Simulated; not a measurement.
# Cs2CdCl4: what the settings do to the optical spectrum

How far do the settings move the optical read-outs of Cs2CdCl4?

Program: an electronic-structure code. Level of theory: DFT, PBEsol, plane-wave PAW, default files, scalar-relativistic, independent-particle optical response without local fields. Results are calculated unless marked as measured.

Most raw output is cut from this account.

## (1) The starting structure

It takes space group I4/mmm (No. 139, tetragonal). The conventional cell has a = 5.260 Å, b = 5.260 Å, c = 16.880 Å, α = 90.00°, β = 90.00°, γ = 90.00°. Nearest to Cs lie 9 Cl at 3.51 to 3.72 Å. Nearest to Cd lie 6 Cl at 2.52 to 2.63 Å. Nearest to Cl lie 2 Cd at 2.63 Å and 4 Cs at 3.57 Å. Nearest to Cl lie 1 Cd at 2.52 Å and 5 Cs at 3.51 to 3.72 Å. Farther neighbours and most contacts between anions are not listed.

## (2) Spectrum

The spectrum is a sum over vertical transitions between filled and empty bands at the fixed density, so many empty bands are needed.

input.yaml

```yaml
crystal:
  lattice:
    - [-2.63, 2.63, 8.44]
    - [2.63, -2.63, 8.44]
    - [2.63, 2.63, -8.44]
  atoms:
    - { symbol: Cs, position: [0.643, 0.643, 0.0] }
    - { symbol: Cs, position: [0.357, 0.357, 0.0] }
    - { symbol: Cd, position: [0.0, 0.0, 0.0] }
    - { symbol: Cl, position: [0.0, 0.5, 0.5] }
    - { symbol: Cl, position: [0.5, 0.0, 0.5] }
    - { symbol: Cl, position: [0.851, 0.851, 0.0] }
    - { symbol: Cl, position: [0.149, 0.149, 0.0] }
kpoints:
  mp_grid: { grid: [7, 7, 7] }
scf:
  occupations: { method: fixed }
hamiltonian:
  xc: pbesol
  pseudopotentials: { kind: paw }
output:
  optics:
    e_range: [0, 14]
    de: 0.05
    sigma: 0.1
    nscf_kmesh: { grid: [6, 6, 6] }
    bands: { spectra_wanted_up_to: 14 }
```

The run is started by

```bash
$ dft run input.yaml --threads 4 --pin off --max-ram 8192MiB --backend cpu --events-out ev --progress --plain --runs-dir out
```

It took 2.7 min on 4 threads of Intel Xeon at 2.50GHz (Skylake/Cascade Lake), shared host; peak memory 2.4 GiB; 9.4 min of CPU time.

Numbers from this step:

| Quantity | Value |
| --- | --- |
| electronic dielectric constant ε∞, mean over x, y and z (by symmetry where fewer were run) | 3.273 |
| absorption onset, first axis (α over 10⁴ cm⁻¹, or the direct gap if that lies higher) | 3.853 eV |
| main peak of Im epsilon, first axis | 8.266 eV |
| least direct gap on the mesh | 3.853 eV |
| bands summed | 96 |
| spectra valid up to | 19.75 eV |
| program's estimate of the k-sum error in Im epsilon | 0.47 % |
| electrons in the f-sum | 43.33 |

The Im ε has structure finer than the step of the table below, so its rows give means over 0.5 eV, whole bins alone (the curve runs from 0 to 14 eV). Peaks (eV: height): E ∥ x or y 6.20: 3.13, 8.25: 4.70, 12.20: 3.58; E ∥ z 6.20: 4.16, 7.65: 4.34, 12.25: 3.74, 13.05: 3.22.

Im ε against photon energy; means over each step:

| photon energy (eV) | E ∥ x or y | E ∥ z |
| --- | --- | --- |
| 3.0 | 0 | 0 |
| 3.5 | 0.00113 | 1.6e-4 |
| 4.0 | 0.516 | 0.413 |
| 4.5 | 1.31 | 0.855 |
| 5.0 | 1.25 | 0.704 |
| 5.5 | 1.23 | 1.00 |
| 6.0 | 2.34 | 2.95 |
| 6.5 | 2.46 | 2.87 |
| 7.0 | 2.32 | 3.17 |
| 7.5 | 3.20 | 3.90 |
| 8.0 | 3.58 | 3.25 |
| 8.5 | 3.70 | 3.16 |
| 9.0 | 3.02 | 3.01 |
| 9.5 | 2.58 | 2.79 |
| 10.0 | 1.90 | 2.39 |
| 10.5 | 1.89 | 2.28 |
| 11.0 | 2.25 | 2.66 |
| 11.5 | 2.55 | 2.55 |
| 12.0 | 3.42 | 3.00 |
| 12.5 | 2.74 | 2.96 |
| 13.0 | 2.47 | 3.04 |
| 13.5 | 3.64 | 3.02 |

## (3) Scissors of 0.4 eV

A scissors shift moves all empty bands up rigidly, as a cheap stand-in for the quasiparticle correction.

input.yaml: that of step 2 with these lines changed.

```diff
@@ -25,2 +25,3 @@
     sigma: 0.1
+    scissors: 0.4
     nscf_kmesh: { grid: [6, 6, 6] }
```

The job ended after 2.5 min (4 threads; peak memory 2.4 GiB; 8.6 min of CPU time).

Numbers from this step:

* electronic dielectric constant ε∞, mean over x, y and z (by symmetry where fewer were run): 3.174
* absorption onset, first axis (α over 10⁴ cm⁻¹, or the direct gap if that lies higher): 4.253 eV
* main peak of Im epsilon, first axis: 8.666 eV
* least direct gap on the mesh: 4.253 eV
* bands summed: 94
* spectra valid up to: 19.79 eV
* electrons in the f-sum: 43.06

The Im ε, E ∥ x or y has structure finer than the step of the table below, so its rows give means over 0.5 eV, whole bins alone (the curve runs from 0 to 14 eV). Peaks (eV: height): base run 6.20: 3.13, 8.25: 4.70, 12.20: 3.58; scissors of 0.4 eV 6.60: 3.13, 8.65: 4.70, 12.60: 3.58.

The runs together, line E ∥ x or y. Im ε, E ∥ x or y against photon energy; means over each step:

| photon energy (eV) | base run | scissors of 0.4 eV |
| --- | --- | --- |
| 3.0 | 0 | 0 |
| 3.5 | 0.00113 | 0 |
| 4.0 | 0.516 | 0.0142 |
| 4.5 | 1.31 | 0.734 |
| 5.0 | 1.25 | 1.35 |
| 5.5 | 1.23 | 1.20 |
| 6.0 | 2.34 | 1.34 |
| 6.5 | 2.46 | 2.60 |
| 7.0 | 2.32 | 2.31 |
| 7.5 | 3.20 | 2.43 |
| 8.0 | 3.58 | 3.28 |
| 8.5 | 3.70 | 3.86 |
| 9.0 | 3.02 | 3.36 |
| 9.5 | 2.58 | 3.04 |
| 10.0 | 1.90 | 2.38 |
| 10.5 | 1.89 | 1.87 |
| 11.0 | 2.25 | 1.93 |
| 11.5 | 2.55 | 2.31 |
| 12.0 | 3.42 | 2.72 |
| 12.5 | 2.74 | 3.47 |
| 13.0 | 2.47 | 2.48 |
| 13.5 | 3.64 | 2.69 |

ε∞ goes from 3.27 to 3.17, the least direct gap goes from 3.85 to 4.25 eV, the onset goes from 3.85 to 4.25 eV and the main peak goes from 8.27 to 8.67 eV, at about the same cost.

## (4) Scissors of 0.8 eV

The gap is opened by hand; the transitions move up and the static response falls.

input.yaml: that of step 3 with these lines changed.

```diff
@@ -25,3 +25,3 @@
     sigma: 0.1
-    scissors: 0.4
+    scissors: 0.8
     nscf_kmesh: { grid: [6, 6, 6] }
```

Elapsed: 2.5 min, on 4 threads; peak memory 2.4 GiB.

Read-outs, printed or worked out from the files:

| Property | Result |
| --- | --- |
| electronic dielectric constant ε∞, mean over x, y and z (by symmetry where fewer were run) | 3.085 |
| absorption onset, first axis (α over 10⁴ cm⁻¹, or the direct gap if that lies higher) | 4.653 eV |
| main peak of Im epsilon, first axis | 9.066 eV |
| least direct gap on the mesh | 4.653 eV |
| bands summed | 92 |
| spectra valid up to | 19.76 eV |
| electrons in the f-sum | 42.78 |

The Im ε, E ∥ x or y has structure finer than the step of the table below, so its rows give means over 0.5 eV, whole bins alone (the curve runs from 0 to 14 eV). Peaks (eV: height): base run 6.20: 3.13, 8.25: 4.70, 12.20: 3.58; scissors of 0.8 eV 7.00: 3.13, 9.05: 4.70, 13.00: 3.58.

The runs together, line E ∥ x or y. Table of Im ε, E ∥ x or y by photon energy; means over each step:

| photon energy (eV) | base run | scissors of 0.8 eV |
| --- | --- | --- |
| 3.0 | 0 | 0 |
| 3.5 | 0.00113 | 0 |
| 4.0 | 0.516 | 0 |
| 4.5 | 1.31 | 0.0644 |
| 5.0 | 1.25 | 0.939 |
| 5.5 | 1.23 | 1.35 |
| 6.0 | 2.34 | 1.16 |
| 6.5 | 2.46 | 1.50 |
| 7.0 | 2.32 | 2.77 |
| 7.5 | 3.20 | 2.22 |
| 8.0 | 3.58 | 2.60 |
| 8.5 | 3.70 | 3.29 |
| 9.0 | 3.02 | 4.07 |
| 9.5 | 2.58 | 3.12 |
| 10.0 | 1.90 | 3.03 |
| 10.5 | 1.89 | 2.19 |
| 11.0 | 2.25 | 1.86 |
| 11.5 | 2.55 | 2.00 |
| 12.0 | 3.42 | 2.34 |
| 12.5 | 2.74 | 2.92 |
| 13.0 | 2.47 | 3.38 |
| 13.5 | 3.64 | 2.33 |

ε∞ goes from 3.27 to 3.08, the least direct gap goes from 3.85 to 4.65 eV, the onset goes from 3.85 to 4.65 eV and the main peak goes from 8.27 to 9.07 eV, at about the same cost.

## (5) Scissors of 1.2 eV

input.yaml: that of step 4 with these lines changed.

```diff
@@ -25,3 +25,3 @@
     sigma: 0.1
-    scissors: 0.8
+    scissors: 1.2
     nscf_kmesh: { grid: [6, 6, 6] }
```

Run time: 2.3 min. Hardware: 4 threads; peak memory 2.2 GiB; 8.1 min of CPU time.

Read-outs, printed or worked out from the files:

| Property | Result |
| --- | --- |
| electronic dielectric constant ε∞, mean over x, y and z (by symmetry where fewer were run) | 3.003 |
| absorption onset, first axis (α over 10⁴ cm⁻¹, or the direct gap if that lies higher) | 5.053 eV |
| main peak of Im epsilon, first axis | 9.466 eV |
| least direct gap on the mesh | 5.053 eV |
| bands summed | 89 |
| spectra valid up to | 19.54 eV |
| program's estimate of the k-sum error in Im epsilon | 0.48 % |
| electrons in the f-sum | 42.34 |

The Im ε, E ∥ x or y has structure finer than the step of the table below, so its rows give means over 0.5 eV, whole bins alone (the curve runs from 0 to 14 eV). Peaks (eV: height): base run 6.20: 3.13, 8.25: 4.70, 12.20: 3.58; scissors of 1.2 eV 7.40: 3.13, 9.45: 4.70, 13.40: 3.58.

The runs together, line E ∥ x or y. Table of Im ε, E ∥ x or y by photon energy; means over each step:

| photon energy (eV) | base run | scissors of 1.2 eV |
| --- | --- | --- |
| 3.0 | 0 | 0 |
| 3.5 | 0.00113 | 0 |
| 4.0 | 0.516 | 0 |
| 4.5 | 1.31 | 0 |
| 5.0 | 1.25 | 0.165 |
| 5.5 | 1.23 | 1.11 |
| 6.0 | 2.34 | 1.33 |
| 6.5 | 2.46 | 1.13 |
| 7.0 | 2.32 | 1.73 |
| 7.5 | 3.20 | 2.77 |
| 8.0 | 3.58 | 2.20 |
| 8.5 | 3.70 | 2.81 |
| 9.0 | 3.02 | 3.29 |
| 9.5 | 2.58 | 4.12 |
| 10.0 | 1.90 | 3.00 |
| 10.5 | 1.89 | 2.97 |
| 11.0 | 2.25 | 2.04 |
| 11.5 | 2.55 | 1.86 |
| 12.0 | 3.42 | 2.09 |
| 12.5 | 2.74 | 2.36 |
| 13.0 | 2.47 | 3.11 |
| 13.5 | 3.64 | 3.21 |

ε∞ goes from 3.27 to 3.00, the least direct gap goes from 3.85 to 5.05 eV, the onset goes from 3.85 to 5.05 eV and the main peak goes from 8.27 to 9.47 eV, at about the same cost.

## (6) Scissors of 1.6 eV

input.yaml: that of step 5 with these lines changed.

```diff
@@ -25,3 +25,3 @@
     sigma: 0.1
-    scissors: 1.2
+    scissors: 1.6
     nscf_kmesh: { grid: [6, 6, 6] }
```

Wall time 2.2 min (4 threads); peak memory 2.2 GiB.

This step gave:

| Property | Result |
| --- | --- |
| electronic dielectric constant ε∞, mean over x, y and z (by symmetry where fewer were run) | 2.928 |
| absorption onset, first axis (α over 10⁴ cm⁻¹, or the direct gap if that lies higher) | 5.453 eV |
| main peak of Im epsilon, first axis | 9.866 eV |
| least direct gap on the mesh | 5.453 eV |
| bands summed | 87 |
| spectra valid up to | 19.30 eV |
| program's estimate of the k-sum error in Im epsilon | 0.49 % |
| electrons in the f-sum | 41.92 |

The Im ε, E ∥ x or y has structure finer than the step of the table below, so its rows give means over 0.5 eV, whole bins alone (the curve runs from 0 to 14 eV). Peaks (eV: height): base run 6.20: 3.13, 8.25: 4.70, 12.20: 3.58; scissors of 1.6 eV 7.80: 3.13, 9.85: 4.70, 13.80: 3.58.

The runs together, line E ∥ x or y. The Im ε, E ∥ x or y by photon energy; means over each step:

| photon energy (eV) | base run | scissors of 1.6 eV |
| --- | --- | --- |
| 3.0 | 0 | 0 |
| 3.5 | 0.00113 | 0 |
| 4.0 | 0.516 | 0 |
| 4.5 | 1.31 | 0 |
| 5.0 | 1.25 | 2.2e-5 |
| 5.5 | 1.23 | 0.317 |
| 6.0 | 2.34 | 1.24 |
| 6.5 | 2.46 | 1.29 |
| 7.0 | 2.32 | 1.15 |
| 7.5 | 3.20 | 2.04 |
| 8.0 | 3.58 | 2.64 |
| 8.5 | 3.70 | 2.24 |
| 9.0 | 3.02 | 3.03 |
| 9.5 | 2.58 | 3.37 |
| 10.0 | 1.90 | 3.99 |
| 10.5 | 1.89 | 3.00 |
| 11.0 | 2.25 | 2.80 |
| 11.5 | 2.55 | 1.95 |
| 12.0 | 3.42 | 1.87 |
| 12.5 | 2.74 | 2.17 |
| 13.0 | 2.47 | 2.43 |
| 13.5 | 3.64 | 3.28 |

ε∞ goes from 3.27 to 2.93, the least direct gap goes from 3.85 to 5.45 eV, the onset goes from 3.85 to 5.45 eV and the main peak goes from 8.27 to 9.87 eV, at about the same cost.

## (7) Scissors of 2 eV

input.yaml: that of step 6 with these lines changed.

```diff
@@ -25,3 +25,3 @@
     sigma: 0.1
-    scissors: 1.6
+    scissors: 2.0
     nscf_kmesh: { grid: [6, 6, 6] }
```

Run time: 2.2 min. Hardware: 4 threads; peak memory 2.2 GiB; 7.8 min of CPU time.

Numbers from this step:

| Property | Result |
| --- | --- |
| electronic dielectric constant ε∞, mean over x, y and z (by symmetry where fewer were run) | 2.860 |
| absorption onset, first axis (α over 10⁴ cm⁻¹, or the direct gap if that lies higher) | 5.853 eV |
| main peak of Im epsilon, first axis | 10.27 eV |
| least direct gap on the mesh | 5.853 eV |
| bands summed | 85 |
| spectra valid up to | 19.24 eV |
| program's estimate of the k-sum error in Im epsilon | 0.5 % |
| electrons in the f-sum | 41.54 |

The runs together, line E ∥ x or y. Im ε, E ∥ x or y against photon energy; read off at these points:

| photon energy (eV) | base run | scissors of 2 eV |
| --- | --- | --- |
| 3.500 | 0 | 0 |
| 3.750 | 0.0158 | 0 |
| 4.000 | 0.500 | 0 |
| 4.250 | 1.09 | 0 |
| 4.500 | 1.37 | 0 |
| 4.750 | 1.36 | 0 |
| 5.000 | 1.24 | 0 |
| 5.250 | 1.14 | 0 |
| 5.500 | 1.09 | 0 |
| 5.750 | 1.65 | 0.0158 |
| 6.000 | 2.27 | 0.500 |
| 6.200 | 3.13 | 1.00 |
| 6.250 | 3.09 | 1.09 |
| 6.500 | 2.30 | 1.37 |
| 6.750 | 2.25 | 1.36 |
| 7.000 | 2.22 | 1.24 |
| 7.250 | 2.69 | 1.14 |
| 7.500 | 3.27 | 1.09 |
| 7.650 | 3.50 | 1.45 |
| 7.750 | 3.34 | 1.65 |
| 8.000 | 3.27 | 2.27 |
| 8.200 | 4.51 | 3.13 |
| 8.250 | 4.70 | 3.09 |
| 8.500 | 3.53 | 2.30 |
| 8.750 | 2.97 | 2.25 |
| 9.000 | 2.96 | 2.22 |
| 9.250 | 3.09 | 2.69 |
| 9.500 | 2.69 | 3.27 |
| 9.750 | 2.00 | 3.34 |
| 10.000 | 1.91 | 3.27 |
| 10.250 | 1.84 | 4.70 |
| 10.500 | 1.92 | 3.53 |
| 10.750 | 1.94 | 2.97 |
| 11.000 | 2.41 | 2.96 |
| 11.250 | 2.31 | 3.09 |
| 11.500 | 2.49 | 2.69 |
| 11.750 | 3.03 | 2.00 |
| 12.000 | 3.45 | 1.91 |
| 12.200 | 3.58 | 1.82 |
| 12.250 | 3.57 | 1.84 |
| 12.500 | 2.57 | 1.92 |
| 12.750 | 2.18 | 1.94 |
| 13.000 | 2.45 | 2.41 |
| 13.250 | 3.05 | 2.31 |
| 13.500 | 3.68 | 2.49 |
| 13.750 | 3.83 | 3.03 |
| 14.000 | 3.89 | 3.45 |

ε∞ goes from 3.27 to 2.86, the least direct gap goes from 3.85 to 5.85 eV, the onset goes from 3.85 to 5.85 eV and the main peak goes from 8.27 to 10.3 eV, at about the same cost.

## (8) The ladder

Times are for 4 threads of Intel Xeon at 2.50GHz (Skylake/Cascade Lake), shared host. Results by setting:

| no. | run | absorption onset, first axis (α over 10⁴ cm⁻¹, or the direct gap if that lies higher) (eV) | electronic dielectric constant ε∞, mean over x, y and z (by symmetry where fewer were run) | main peak of Im epsilon, first axis (eV) | time | memory (GiB) |
| --- | --- | --- | --- | --- | --- | --- |
| 1 | spectrum | 3.853 | 3.273 | 8.266 | 2.7 min | 2.4 |
| 2 | scissors of 0.4 eV | 4.253 | 3.174 | 8.666 | 2.5 min | 2.4 |
| 3 | scissors of 0.8 eV | 4.653 | 3.085 | 9.066 | 2.5 min | 2.4 |
| 4 | scissors of 1.2 eV | 5.053 | 3.003 | 9.466 | 2.3 min | 2.2 |
| 5 | scissors of 1.6 eV | 5.453 | 2.928 | 9.866 | 2.2 min | 2.2 |
| 6 | scissors of 2 eV | 5.853 | 2.860 | 10.27 | 2.2 min | 2.2 |

## (9) Outcome

```
electronic dielectric constant ε∞, mean over x, y and z (by symmetry where fewer were run) (independent particles) : 3.27
absorption onset, first axis (α over 10⁴ cm⁻¹, or the direct gap if that lies higher)                              : 3.85 eV
main peak of Im epsilon, first axis                                                                                : 8.27 eV
```

In words: ε∞ moves most in “scissors of 2 eV” (-13 %), “scissors of 1.6 eV” (-11 %) and “scissors of 1.2 eV” (-8 %). Absorption passes 10⁴ cm⁻¹ from the direct gap on, 3.85 eV, in the ultraviolet, so the visible is passed. Across the runs of step 8 the absorption onset, first axis (α over 10⁴ cm⁻¹, or the direct gap if that lies higher) runs from 3.85 eV (spectrum) to 5.85 eV (scissors of 2 eV). Excitons and phonon-assisted transitions are missing, and so are local fields; PBEsol gaps are as a rule too small, which pulls the onset down and ε∞ up. In the base run ε includes the program's bounded estimate of what the bands above those summed add. Spin-orbit coupling is left out although heavy atoms are present.

[Logs are printed without paths, hosts, clocks, repeated set-up lines and the standing remarks that a program may print on its own settings, such as how far it seeks lower states.]

[Hosts, paths, dates, database ids (printed as entryN), source tags and the programs' standing remarks are cut or masked in the printed files.]
